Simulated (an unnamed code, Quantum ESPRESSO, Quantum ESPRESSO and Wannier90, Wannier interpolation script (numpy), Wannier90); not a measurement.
# ZnAu: intrinsic spin Hall effect

Aim: the intrinsic spin Hall conductivity of ZnAu and its change with filling.

Main program and level: Quantum ESPRESSO and Wannier90; PBE, plane waves, spinors with spin–orbit coupling; Wannier interpolation.

Most raw output is cut from this account.

## Step 1: The starting structure

Symmetry: Pm-3m, No. 221, cubic system. The conventional cell has a = 3.147 Å, b = 3.147 Å, c = 3.147 Å, α = 90.00°, β = 90.00°, γ = 90.00°. Nearest to Zn lie 8 Au at 2.73 Å. Nearest to Au lie 8 Zn at 2.73 Å. Farther neighbours are not listed.

The cell is taken from the Crystallography Open Database. 

## Step 2: The state with spin–orbit coupling

A spin Hall current needs spin–orbit coupling here, so the states are spinors from the start. The run fixes the density and the energy scale for the windows of the Wannier step.

Contents of scf.in:

```
&control
  calculation = 'scf', prefix = 'w', outdir = './tmp', pseudo_dir = './pseudo'
/
&system
  ibrav = 0, nat = 2, ntyp = 2
  ecutwfc = 71
  occupations = 'smearing', smearing = 'fd', degauss = 0.003675
  nbnd = 55
  noncolin = .true., lspinorb = .true.
/
&electrons
  conv_thr = 1e-09, mixing_beta = 0.7, mixing_mode = 'plain', electron_maxstep = 100
/
CELL_PARAMETERS angstrom
 3.14700000 0.00000000 0.00000000
 0.00000000 3.14700000 0.00000000
 0.00000000 0.00000000 3.14700000
ATOMIC_SPECIES
 Zn 1.0 Zn.upf
 Au 1.0 Au.upf
ATOMIC_POSITIONS crystal
 Zn 0.50000000 0.50000000 0.50000000
 Au 0.00000000 0.00000000 0.00000000
K_POINTS automatic
 9 9 9 0 0 0
```

On the command line:

```
OMP_NUM_THREADS=1 mpirun -n 2 pw.x -nk 2 -in scf.in > scf.out
```

Wall time 41 s (2 MPI ranks of Arm Neoverse V2, shared host); 82 s of CPU time.

Numbers from this step:

```
Fermi energy : 19.09 eV
```

The run, held to time reversal, converged; its Fermi energy lies at 19.09 eV on this program's zero.

## Step 3: States along a path

A path that lies mostly off the mesh serves as the test of the interpolation.

Contents of bands.in:

```
&control
  calculation = 'bands', prefix = 'w', outdir = './tmp', pseudo_dir = './pseudo', verbosity = 'low'
/
&system
  ibrav = 0, nat = 2, ntyp = 2
  ecutwfc = 71
  occupations = 'smearing', smearing = 'fd', degauss = 0.003675
  nbnd = 55
  noncolin = .true., lspinorb = .true.
/
&electrons
  conv_thr = 1e-09, mixing_beta = 0.7, mixing_mode = 'plain', electron_maxstep = 100, diago_full_acc = .true.
/
CELL_PARAMETERS angstrom
 3.14700000 0.00000000 0.00000000
 0.00000000 3.14700000 0.00000000
 0.00000000 0.00000000 3.14700000
ATOMIC_SPECIES
 Zn 1.0 Zn.upf
 Au 1.0 Au.upf
ATOMIC_POSITIONS crystal
 Zn 0.50000000 0.50000000 0.50000000
 Au 0.00000000 0.00000000 0.00000000
K_POINTS crystal_b
6
 0.00000000 0.00000000 0.00000000 10
 0.00000000 0.50000000 0.00000000 10
 0.50000000 0.50000000 0.00000000 10
 0.00000000 0.00000000 0.00000000 10
 0.50000000 0.50000000 0.50000000 10
 0.00000000 0.50000000 0.00000000 10
```

On the command line:

```
OMP_NUM_THREADS=1 mpirun -n 2 pw.x -nk 2 -in bands.in > bands.out
```

It took 39 s on 2 MPI ranks.

## Step 4: Non-self-consistent run

This interface needs every point of a uniform mesh, without symmetry, and many empty states for the outer window.

Contents of nscf.in:

```
&control
  calculation = 'nscf', prefix = 'w', outdir = './tmp', pseudo_dir = './pseudo', verbosity = 'low'
/
&system
  ibrav = 0, nat = 2, ntyp = 2
  ecutwfc = 71
  occupations = 'smearing', smearing = 'fd', degauss = 0.003675
  nbnd = 90
  noncolin = .true., lspinorb = .true.
  nosym = .true., noinv = .true.
/
&electrons
  conv_thr = 1e-09, mixing_beta = 0.7, mixing_mode = 'plain', electron_maxstep = 100, diago_full_acc = .true.
/
CELL_PARAMETERS angstrom
 3.14700000 0.00000000 0.00000000
 0.00000000 3.14700000 0.00000000
 0.00000000 0.00000000 3.14700000
ATOMIC_SPECIES
 Zn 1.0 Zn.upf
 Au 1.0 Au.upf
ATOMIC_POSITIONS crystal
 Zn 0.50000000 0.50000000 0.50000000
 Au 0.00000000 0.00000000 0.00000000
K_POINTS crystal
64
 0.0000000000 0.0000000000 0.0000000000 0.01562500
 0.0000000000 0.0000000000 0.2500000000 0.01562500
 0.0000000000 0.0000000000 0.5000000000 0.01562500
 ... (the rest of the uniform mesh)
```

On the command line:

```
OMP_NUM_THREADS=1 mpirun -n 2 pw.x -nk 2 -in nscf.in > nscf.out
```

Run time: 1.8 min. Hardware: 2 MPI ranks.

## Step 5: The interface to Wannier90

Overlaps between neighbouring points give spreads and the position operator; the spin matrices serve the spin current.

Contents of pw2wan.in:

```
&inputpp
  outdir = './tmp', prefix = 'w', seedname = 'w'
  write_mmn = .true., write_amn = .true., write_spn = .true., spn_formatted = .true.
/
```

On the command line:

```
OMP_NUM_THREADS=1 mpirun -n 2 pw2wannier90.x -in pw2wan.in > pw2wannier90.out
```

It took 29 s on 2 MPI ranks; 57 s of CPU time.

## Step 6: Wannier90

The subspace is chosen for smoothness across the zone with the frozen states kept; with no localisation steps the functions are the projections of the trial orbitals on that subspace.

Contents of w.win:

```
num_wann = 36
num_bands = 74
exclude_bands = 1-16
dis_win_max = 57.56
dis_froz_max = 22.09
dis_num_iter = 100
dis_conv_tol = 1e-7
dis_mix_ratio = 0.8
num_iter = 0
conv_tol = 1e-6
conv_window = 4
num_print_cycles = 50
guiding_centres = true
spinors = true
spn_formatted = true
write_u_matrices = true
begin projections
f=0.500000,0.500000,0.500000:s;p;d
f=0.000000,0.000000,0.000000:s;p;d
end projections
begin unit_cell_cart
ang
 3.14700000 0.00000000 0.00000000
 0.00000000 3.14700000 0.00000000
 0.00000000 0.00000000 3.14700000
end unit_cell_cart
begin atoms_frac
Zn 0.50000000 0.50000000 0.50000000
Au 0.00000000 0.00000000 0.00000000
end atoms_frac
mp_grid = 4 4 4
begin kpoints
 0.0000000000 0.0000000000 0.0000000000
 0.0000000000 0.0000000000 0.2500000000
 0.0000000000 0.0000000000 0.5000000000
 ... (the rest of the uniform mesh)
end kpoints
```

On the command line:

```
OMP_NUM_THREADS=1 mpirun -n 2 wannier90.x w > wannier90.out
```

Read from the output:

```yaml
gauge_invariant_spread: 22.85 Å²
diagonal_spread: 2.34e-4 Å²
off_diagonal_spread: 18.24 Å²
total_spread: 41.09 Å²
```

## Step 7: Check of the interpolation

Before any sum the model is held against the path.

Contents of w.win:

```
(the same file with)
geninterp = true
```

On the command line:

```
OMP_NUM_THREADS=1 postw90.x w > geninterp.out
```

Wannier model against the run's bands. Electronic bands along the path, in eV, zero at the Fermi level; # counts the bands kept:

| point | #9 | #10 | #11 | #12 | #13 | #14 | #15 | #16 |
| --- | --- | --- | --- | --- | --- | --- | --- | --- |
| Γ | -3.16 | -3.16 | 4.86 | 4.86 | 6.17 | 6.17 | 6.17 | 6.17 |
| halfway | -3.54 | -3.54 | 0.42 | 0.42 | 7.57 | 7.57 | 8.53 | 8.53 |
| X | -3.71 | -3.71 | -2.30 | -2.30 | 12.16 | 12.16 | 12.55 | 12.55 |
| halfway | -3.37 | -3.37 | -2.21 | -2.21 | 5.72 | 5.72 | 6.24 | 6.24 |
| M | -2.44 | -2.44 | -1.80 | -1.80 | 0.80 | 0.80 | 2.50 | 2.50 |
| halfway | -3.74 | -3.74 | 1.53 | 1.53 | 2.14 | 2.14 | 9.50 | 9.50 |
| Γ | -3.16 | -3.16 | 4.86 | 4.86 | 6.17 | 6.17 | 6.17 | 6.17 |
| halfway | -3.89 | -3.89 | 2.69 | 2.69 | 3.67 | 3.67 | 3.96 | 3.96 |
| R | 1.33 | 1.33 | 2.50 | 2.50 | 3.51 | 3.51 | 4.17 | 4.17 |
| halfway | -1.76 | -1.76 | -1.47 | -1.47 | 4.81 | 4.81 | 6.26 | 6.26 |
| X | -3.71 | -3.71 | -2.30 | -2.30 | 12.16 | 12.16 | 12.55 | 12.55 |

The same for DFT:

| point | #9 | #10 | #11 | #12 | #13 | #14 | #15 | #16 |
| --- | --- | --- | --- | --- | --- | --- | --- | --- |
| Γ | -3.16 | -3.16 | 4.06 | 4.06 | 5.25 | 5.25 | 5.25 | 5.25 |
| X | -3.71 | -3.71 | -2.30 | -2.30 | 9.96 | 9.96 | 10.31 | 10.31 |
| M | -2.44 | -2.44 | -1.80 | -1.80 | 0.80 | 0.80 | 2.50 | 2.50 |
| Γ | -3.16 | -3.16 | 4.06 | 4.06 | 5.25 | 5.25 | 5.25 | 5.25 |
| R | 1.33 | 1.33 | 2.50 | 2.50 | 3.51 | 3.51 | 4.16 | 4.16 |
| X | -3.71 | -3.71 | -2.30 | -2.30 | 9.96 | 9.96 | 10.31 | 10.31 |

Numbers from this step:

```
miss along the path near the Fermi energy, r.m.s.  : 0.1319 eV
miss along the path near the Fermi energy, largest : 0.3376 eV
```

## Step 8: Interpolation on dense meshes

The spin Berry curvature peaks sharply where spin–orbit coupling splits states near the Fermi energy, so the sum is repeated on finer meshes, and a temperature smooths the occupation step.

A script takes Wannier90's subspace and gauge as they are, with no iterations of its own, and reads the exact spin matrices. Pairs of states closer than 0.02 eV are damped in the spin and orbital sums (the key broadening serves the optics alone). Meshes are rounded to multiples of the Wannier mesh, and the results are averaged over the point group, which imposes its zeros and equalities. The key l_leaves_out drops the listed p shells from the orbital operator. 

Contents of berry.in:

```
seed = w
model = wannier90
reduce_mesh = true
fermi_energy = 19.09419
temperature = 100
threads = 2
electrons = 23
meshes = 24 24 24  52 52 52  80 80 80
outer_window = 8.19 57.56
frozen_window = 8.19 22.09
l_leaves_out = 2 5  # p shells of the metals
broadening = 0.1
```

On the command line:

```
python berry.py berry.in
```

Run time: 47 s. Hardware: 2 threads; peak memory 0.35 GiB.

The model misses the run's bands near the Fermi energy by more than 50 meV r.m.s. or 400 meV, so its sums are not taken as properties.

This step gave:

| Property | Result |
| --- | --- |
| least singular value of the projections | 0.2255 |
| miss along the path near the Fermi energy, r.m.s. | 0.1319 eV |
| miss along the path near the Fermi energy, largest | 0.3376 eV |

## Step 9: Spin Hall conductivity by postw90

postw90 gives one component by its own formula, as a check of size and sign.

Contents of w.win:

```
(the same file with)
berry = true
berry_task = shc
shc_method = qiao
berry_kmesh = 12 12 12
shc_alpha = 1
shc_beta = 2
shc_gamma = 3
kubo_adpt_smr = false
kubo_smr_fixed_en_width = 0.1
fermi_energy_min = 18.0942
fermi_energy_max = 20.0942
fermi_energy_step = 0.1
```

On the command line:

```
OMP_NUM_THREADS=1 mpirun -n 2 postw90.x w > shc.out
```

T = 0 K, mesh [12, 12, 12]. The spin Hall conductivity, z:xy by shift of the Fermi energy, zero at the Fermi energy typed for the model:

| shift of the Fermi energy (eV) | spin Hall conductivity, z:xy ((hbar/e) S/cm) |
| --- | --- |
| -1.000 | 672 |
| -0.900 | 658 |
| -0.800 | 421 |
| -0.700 | 193 |
| -0.600 | 390 |
| -0.500 | 386 |
| -0.400 | 380 |
| -0.300 | 373 |
| -0.200 | 336 |
| -0.100 | 329 |
| 0.000 | 395 |
| 0.100 | 186 |
| 0.200 | 180 |
| 0.300 | 179 |
| 0.400 | 179 |
| 0.500 | 175 |
| 0.600 | 172 |
| 0.700 | 169 |
| 0.800 | -399 |
| 0.900 | -459 |
| 1.000 | -466 |

The scan is centred on the Fermi energy typed for the model. At zero temperature and on this coarse mesh it is a rough check.

## Step 10: What came out

| Quantity | Value |
| --- | --- |
| Hall conductivities | none obtained |

What this shows: No Hall value is taken from this chain: the model missed its limits, as told above.

[Logs and program files are shortened in this print: banners, set-up blocks, solver, clock and traceback lines can be left out without a mark of their own.]

[Logs are printed without paths, hosts, clocks, repeated set-up lines and the standing remarks that a program may print on its own settings, such as how far it seeks lower states.]

[Hosts, paths, dates, database ids (printed as entryN), source tags and the programs' standing remarks are cut or masked in the printed files.]

[Where a cell is said to come from a database of computed structures, the database is the Materials Project.]

[Lattice constants of own cells that a recipe calls measured were typed without a cited source.]

[This study's Quantum ESPRESSO runs used version 7.5.]
